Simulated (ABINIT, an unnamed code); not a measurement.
# NaTaO3 (P4/mbm): G0W0 on several meshes in ABINIT

How does the mesh move the gap of NaTaO3 (P4/mbm)?

Method: LDA and many-body steps on it, plane waves, in ABINIT 10.8.3.

This is a report of a sequence of runs, with most program output left out.

**1. Starting point**

Symmetry: P4/mbm, No. 127, tetragonal system. Conventional cell: a = 5.550 Å, b = 5.550 Å, c = 3.933 Å, α = 90.00°, β = 90.00°, γ = 90.00°. Nearest to Na lie 12 O at 2.65 to 2.91 Å. Ta has 6 O at 1.97 Å nearest. Nearest to O lie 2 Ta at 1.97 Å and 4 Na at 2.78 Å. O has 2 Ta at 1.97 Å and 4 Na at 2.65 to 2.91 Å nearest. Farther neighbours and most contacts between anions are not listed.

The cell and positions come from the Crystallography Open Database and are kept as given unless a step says otherwise. Spin-orbit coupling is left out unless a step names it.

**2. Empty states on the mesh, 2×2×4 mesh, 441 bands**

This step: ABINIT 10.8.3; DFT, LDA, plane waves, norm-conserving pseudopotentials.

The sums over transitions need many empty states on a uniform mesh; this step solves for them.

Contents of run.abi:

```
acell 3*1.0 Angstrom
rprim 
  5.550300000000 0.000000000000 0.000000000000
  0.000000000000 5.550300000000 0.000000000000
  0.000000000000 0.000000000000 3.933500000000
ntypat 3
znucl 11 73 8
natom 10
typat 1 1 2 2 3 3 3 3 3 3
xred 
  0.000000000000 0.500000000000 0.500000000000
  0.500000000000 0.000000000000 0.500000000000
  0.000000000000 0.000000000000 0.000000000000
  0.500000000000 0.500000000000 0.000000000000
  0.000000000000 0.000000000000 0.500000000000
  0.500000000000 0.500000000000 0.500000000000
  0.274100000000 0.774100000000 0.000000000000
  0.225900000000 0.274100000000 0.000000000000
  0.725900000000 0.225900000000 0.000000000000
  0.774100000000 0.725900000000 0.000000000000
pp_dirpath "pseudos"
pseudos "Na.upf, Ta.upf, O.upf"
ecut 38
ngkpt 2 2 4
nshiftk 1
shiftk 0 0 0
kptopt 1
chksymbreak 0
iscf -2
irdden 1
istwfk *1
nband 441
nbdbuf 40
tolwfr 1e-09
nstep 60
prtvol 0
indata_prefix "in"
outdata_prefix "out"
tmpdata_prefix "tmp"
```

Run with:

```sh
$ OMP_NUM_THREADS=1 mpirun -n 4 abinit run.abi > log
```

Wall time 17 min (4 MPI ranks of Arm Neoverse V1, shared host); peak memory 0.91 GiB; 68 min of CPU time.

This step gave:

```
gap                                                           : 2.260 eV
k of the valence top                                          : 0, 0, 0.5
k of the conduction bottom                                    : 0, 0, 0
least direct gap                                              : 2.415 eV
k points computed                                             : 9
lowest point of the top converged band, above the valence top : 110.8197 eV
```

On this mesh the gap is 2.260 eV.

The density comes from a self-consistent run that is not shown.

**3. Screening, 2×2×4 mesh, 187 bands, screening to 141.5 eV**

The RPA dielectric matrix is built and inverted for each q.

This step: RPA screening on LDA, plane waves, norm-conserving pseudopotentials.

run.abi: that of step 2 with these lines changed.

```diff
@@ -28,10 +28,11 @@
 chksymbreak 0
-iscf -2
-irdden 1
 istwfk *1
-nband 441
-nbdbuf 40
-tolwfr 1e-09
-nstep 60
-prtvol 0
+occopt 1
+irdwfk 1
+optdriver 3
+nband 187
+ecuteps 5.2
+inclvkb 2
+awtr 1
+symchi 1
 indata_prefix "in"
```

It took 5.1 min on 4 MPI ranks; peak memory 3.4 GiB.

This step gave:

| Quantity | Value |
| --- | --- |
| ε∞ with local fields, on this mesh, along the program's q direction | 5.648 |
| the same without local fields | 5.949 |
| plasma frequency | 30.17 eV |
| plane waves in the screening matrix | 479 |

Local fields lower ε∞ by 5 %. On a Γ-centred mesh this coarse the value itself is usually too large, while a short band sum pulls it down.

**4. 2×2×4**

The self-energy is evaluated for the states that the input lists, and the levels follow from it, in one-shot runs by the linearised quasiparticle equation.

This step: G0W0 on LDA, plane waves, norm-conserving pseudopotentials.

run.abi: that of step 3 with these lines changed.

```diff
@@ -31,8 +31,17 @@
 irdwfk 1
-optdriver 3
+optdriver 4
 nband 187
+gwcalctyp 0
+ecutsigx 38
+symsigma 1
+nkptgw 2
+kptgw 
+  0.0000000000 0.0000000000 0.5000000000
+  0.0000000000 0.0000000000 0.0000000000
+bdgw 
+  39 43
+  38 42
 ecuteps 5.2
-inclvkb 2
-awtr 1
-symchi 1
+irdscr 1
+ppmodel 1
 indata_prefix "in"
```

The job ended after 51 s (4 MPI ranks; peak memory 2.4 GiB; 3.4 min of CPU time).

Numbers from this step:

- G0W0 gap on the points computed: 3.979 eV
- starting gap on the mesh: 2.260 eV
- k of the valence top: 0, 0, 0.5
- k of the conduction bottom: 0, 0, 0
- Z at the valence top: 0.772
- Z at the conduction bottom: 0.829
- least direct G0W0 gap on the computed points: 4.199 eV

The gap on the mesh goes from 2.26 eV to 3.98 eV, a correction of +1.72 eV.

**5. Empty states on the mesh, 2×2×2 mesh, 205 bands**

This step: DFT, LDA, plane waves, norm-conserving pseudopotentials.

run.abi: that of step 4 with these lines changed.

```diff
@@ -23,3 +23,3 @@
 ecut 38
-ngkpt 2 2 4
+ngkpt 2 2 2
 nshiftk 1
@@ -28,20 +28,10 @@
 chksymbreak 0
+iscf -2
+irdden 1
 istwfk *1
-occopt 1
-irdwfk 1
-optdriver 4
-nband 187
-gwcalctyp 0
-ecutsigx 38
-symsigma 1
-nkptgw 2
-kptgw 
-  0.0000000000 0.0000000000 0.5000000000
-  0.0000000000 0.0000000000 0.0000000000
-bdgw 
-  39 43
-  38 42
-ecuteps 5.2
-irdscr 1
-ppmodel 1
+nband 205
+nbdbuf 18
+tolwfr 1e-09
+nstep 60
+prtvol 0
 indata_prefix "in"
```

The job ended after 3.1 min (4 MPI ranks; peak memory 0.54 GiB; 13 min of CPU time).

Numbers from this step:

* gap: 2.260 eV
* k of the valence top: 0, 0, 0.5
* k of the conduction bottom: 0, 0, 0
* least direct gap: 2.415 eV
* k points computed: 6
* lowest point of the top converged band, above the valence top: 58.2272 eV

On this mesh the gap is 2.260 eV.

**6. Screening, 2×2×2 mesh, 187 bands, screening to 141.5 eV**

This step: RPA screening on LDA, plane waves, norm-conserving pseudopotentials.

run.abi: that of step 5 with these lines changed.

```diff
@@ -28,10 +28,11 @@
 chksymbreak 0
-iscf -2
-irdden 1
 istwfk *1
-nband 205
-nbdbuf 18
-tolwfr 1e-09
-nstep 60
-prtvol 0
+occopt 1
+irdwfk 1
+optdriver 3
+nband 187
+ecuteps 5.2
+inclvkb 2
+awtr 1
+symchi 1
 indata_prefix "in"
```

Run time: 2.7 min. Hardware: 4 MPI ranks; peak memory 2.6 GiB; 11 min of CPU time.

Numbers from this step:

| Item | Value |
| --- | --- |
| ε∞ with local fields, on this mesh, along the program's q direction | 6.928 |
| the same without local fields | 7.312 |
| plasma frequency | 30.17 eV |
| plane waves in the screening matrix | 479 |

**7. 2×2×2**

This step: G0W0 on LDA, plane waves, norm-conserving pseudopotentials.

run.abi: that of step 6 with these lines changed.

```diff
@@ -31,8 +31,17 @@
 irdwfk 1
-optdriver 3
+optdriver 4
 nband 187
+gwcalctyp 0
+ecutsigx 38
+symsigma 1
+nkptgw 2
+kptgw 
+  0.0000000000 0.0000000000 0.5000000000
+  0.0000000000 0.0000000000 0.0000000000
+bdgw 
+  39 43
+  38 42
 ecuteps 5.2
-inclvkb 2
-awtr 1
-symchi 1
+irdscr 1
+ppmodel 1
 indata_prefix "in"
```

It took 36 s on 4 MPI ranks; peak memory 1.7 GiB; 2.4 min of CPU time.

This step gave:

| Property | Result |
| --- | --- |
| G0W0 gap on the points computed | 3.871 eV |
| starting gap on the mesh | 2.260 eV |
| k of the valence top | 0, 0, 0.5 |
| k of the conduction bottom | 0, 0, 0 |
| Z at the valence top | 0.779 |
| Z at the conduction bottom | 0.831 |
| least direct G0W0 gap on the computed points | 4.045 eV |

Against G0W0 in ABINIT (2×2×4 mesh, 187 bands, screening to 141.5 eV, Godby-Needs plasmon pole), the gap moves by −0.108 eV.

**8. Empty states on the mesh, 4×4×4 mesh, 205 bands**

This step: DFT, LDA, plane waves, norm-conserving pseudopotentials.

run.abi: that of step 7 with these lines changed.

```diff
@@ -23,3 +23,3 @@
 ecut 38
-ngkpt 2 2 2
+ngkpt 4 4 4
 nshiftk 1
@@ -28,20 +28,10 @@
 chksymbreak 0
+iscf -2
+irdden 1
 istwfk *1
-occopt 1
-irdwfk 1
-optdriver 4
-nband 187
-gwcalctyp 0
-ecutsigx 38
-symsigma 1
-nkptgw 2
-kptgw 
-  0.0000000000 0.0000000000 0.5000000000
-  0.0000000000 0.0000000000 0.0000000000
-bdgw 
-  39 43
-  38 42
-ecuteps 5.2
-irdscr 1
-ppmodel 1
+nband 205
+nbdbuf 18
+tolwfr 1e-09
+nstep 60
+prtvol 0
 indata_prefix "in"
```

It took 7.4 min on 4 MPI ranks; peak memory 0.91 GiB.

Numbers from this step:

```yaml
gap: 2.260 eV
k_of_the_valence_top: 0, 0, 0.5
k_of_the_conduction_bottom: 0, 0, 0
least_direct_gap: 2.415 eV
k_points_computed: 18
lowest_point_of_the_top_converged_band_above_the_valence_top: 58.2272 eV
```

On this mesh the gap is 2.260 eV.

**9. Screening, 4×4×4 mesh, 187 bands, screening to 141.5 eV**

This step: RPA screening on LDA, plane waves, norm-conserving pseudopotentials.

run.abi: that of step 8 with these lines changed.

```diff
@@ -28,10 +28,11 @@
 chksymbreak 0
-iscf -2
-irdden 1
 istwfk *1
-nband 205
-nbdbuf 18
-tolwfr 1e-09
-nstep 60
-prtvol 0
+occopt 1
+irdwfk 1
+optdriver 3
+nband 187
+ecuteps 5.2
+inclvkb 2
+awtr 1
+symchi 1
 indata_prefix "in"
```

The job ended after 25 min (4 MPI ranks; peak memory 5.8 GiB).

Numbers from this step:

| Property | Result |
| --- | --- |
| ε∞ with local fields, on this mesh, along the program's q direction | 5.276 |
| the same without local fields | 5.561 |
| plasma frequency | 30.17 eV |
| plane waves in the screening matrix | 479 |

**10. 4×4×4**

This step: G0W0 on LDA, plane waves, norm-conserving pseudopotentials.

run.abi: that of step 9 with these lines changed.

```diff
@@ -31,8 +31,17 @@
 irdwfk 1
-optdriver 3
+optdriver 4
 nband 187
+gwcalctyp 0
+ecutsigx 38
+symsigma 1
+nkptgw 2
+kptgw 
+  0.0000000000 0.0000000000 0.5000000000
+  0.0000000000 0.0000000000 0.0000000000
+bdgw 
+  39 43
+  38 42
 ecuteps 5.2
-inclvkb 2
-awtr 1
-symchi 1
+irdscr 1
+ppmodel 1
 indata_prefix "in"
```

Wall time 1.7 min (4 MPI ranks); peak memory 4.3 GiB; 6.7 min of CPU time.

This step gave:

- G0W0 gap on the points computed: 4.002 eV
- starting gap on the mesh: 2.260 eV
- k of the valence top: 0, 0, 0.5
- k of the conduction bottom: 0, 0, 0
- least direct G0W0 gap on the computed points: 4.175 eV

Against G0W0 in ABINIT (2×2×4 mesh, 187 bands, screening to 141.5 eV, Godby-Needs plasmon pole), the gap moves by +0.023 eV.

**11. The runs together**

Times are wall times on 4 MPI ranks of Arm Neoverse V1, shared host, good to a factor of about two. A run's time includes the screening step that it read.

| run | mesh | bands | screening cutoff (eV) | DFT gap (eV) | gap on the mesh (eV) | direct (eV) | ε∞ used | time |
| --- | --- | --- | --- | --- | --- | --- | --- | --- |
| 2×2×4 | 2×2×4 | 187 | 141.5 | 2.260 | 3.979 | 4.199 | 5.65 | 6 min |
| 2×2×2 | 2×2×2 | 187 | 141.5 | 2.260 | 3.871 | 4.045 | 6.93 | 3.3 min |
| 4×4×4 | 4×4×4 | 187 | 141.5 | 2.260 | 4.002 | 4.175 | 5.28 | 26 min |

**12. Summary of results**

| Item | Value |
| --- | --- |
| 2×2×4 | 3.979 eV |
| 2×2×2 | 3.871 eV |
| 4×4×4 | 4.002 eV |
| known limits | not at the basis limit; no spin-orbit coupling; coarse k mesh |

What this shows: 2×2×2: −0.108 eV against 2×2×4. 4×4×4: +0.023 eV against 2×2×4. Bands and cutoff are finite, so the gap is not at the basis limit. The miss can reach some tenths of an eV and take either sign; the mesh is an error of its own. In the G0W0 runs levels were corrected at 2 k points alone, so a gap called «on the mesh» is the least over those, and an edge elsewhere would be missed. The 2×2×4 mesh is coarse for this cell, which bears on the long-range parts of exchange and screening. The many-body steps are scalar-relativistic: spin-orbit coupling is not in them.

[Paths, hosts, dates, memory and timing lines, banners, echoed tables and standing remarks are left out of the program output.]

[Logs are printed without paths, hosts, clocks, repeated set-up lines and the standing remarks that a program may print on its own settings, such as how far it seeks lower states.]

[Runs of the session that timed out or met a known fault of the program may be left out.]

[Hosts, paths, dates, database ids (printed as entryN), source tags and the programs' standing remarks are cut or masked in the printed files.]

[G0W0 gaps are taken among the corrected bands and points alone; a level outside them can change the order at an edge.]

[Where the unnamed code stands beside ABINIT at settings called matched, ABINIT's density can come from a denser mesh and the files from another edition; pairs whose starting gaps differed by over 0.03 eV were left out, so agreement reads better than it is.]
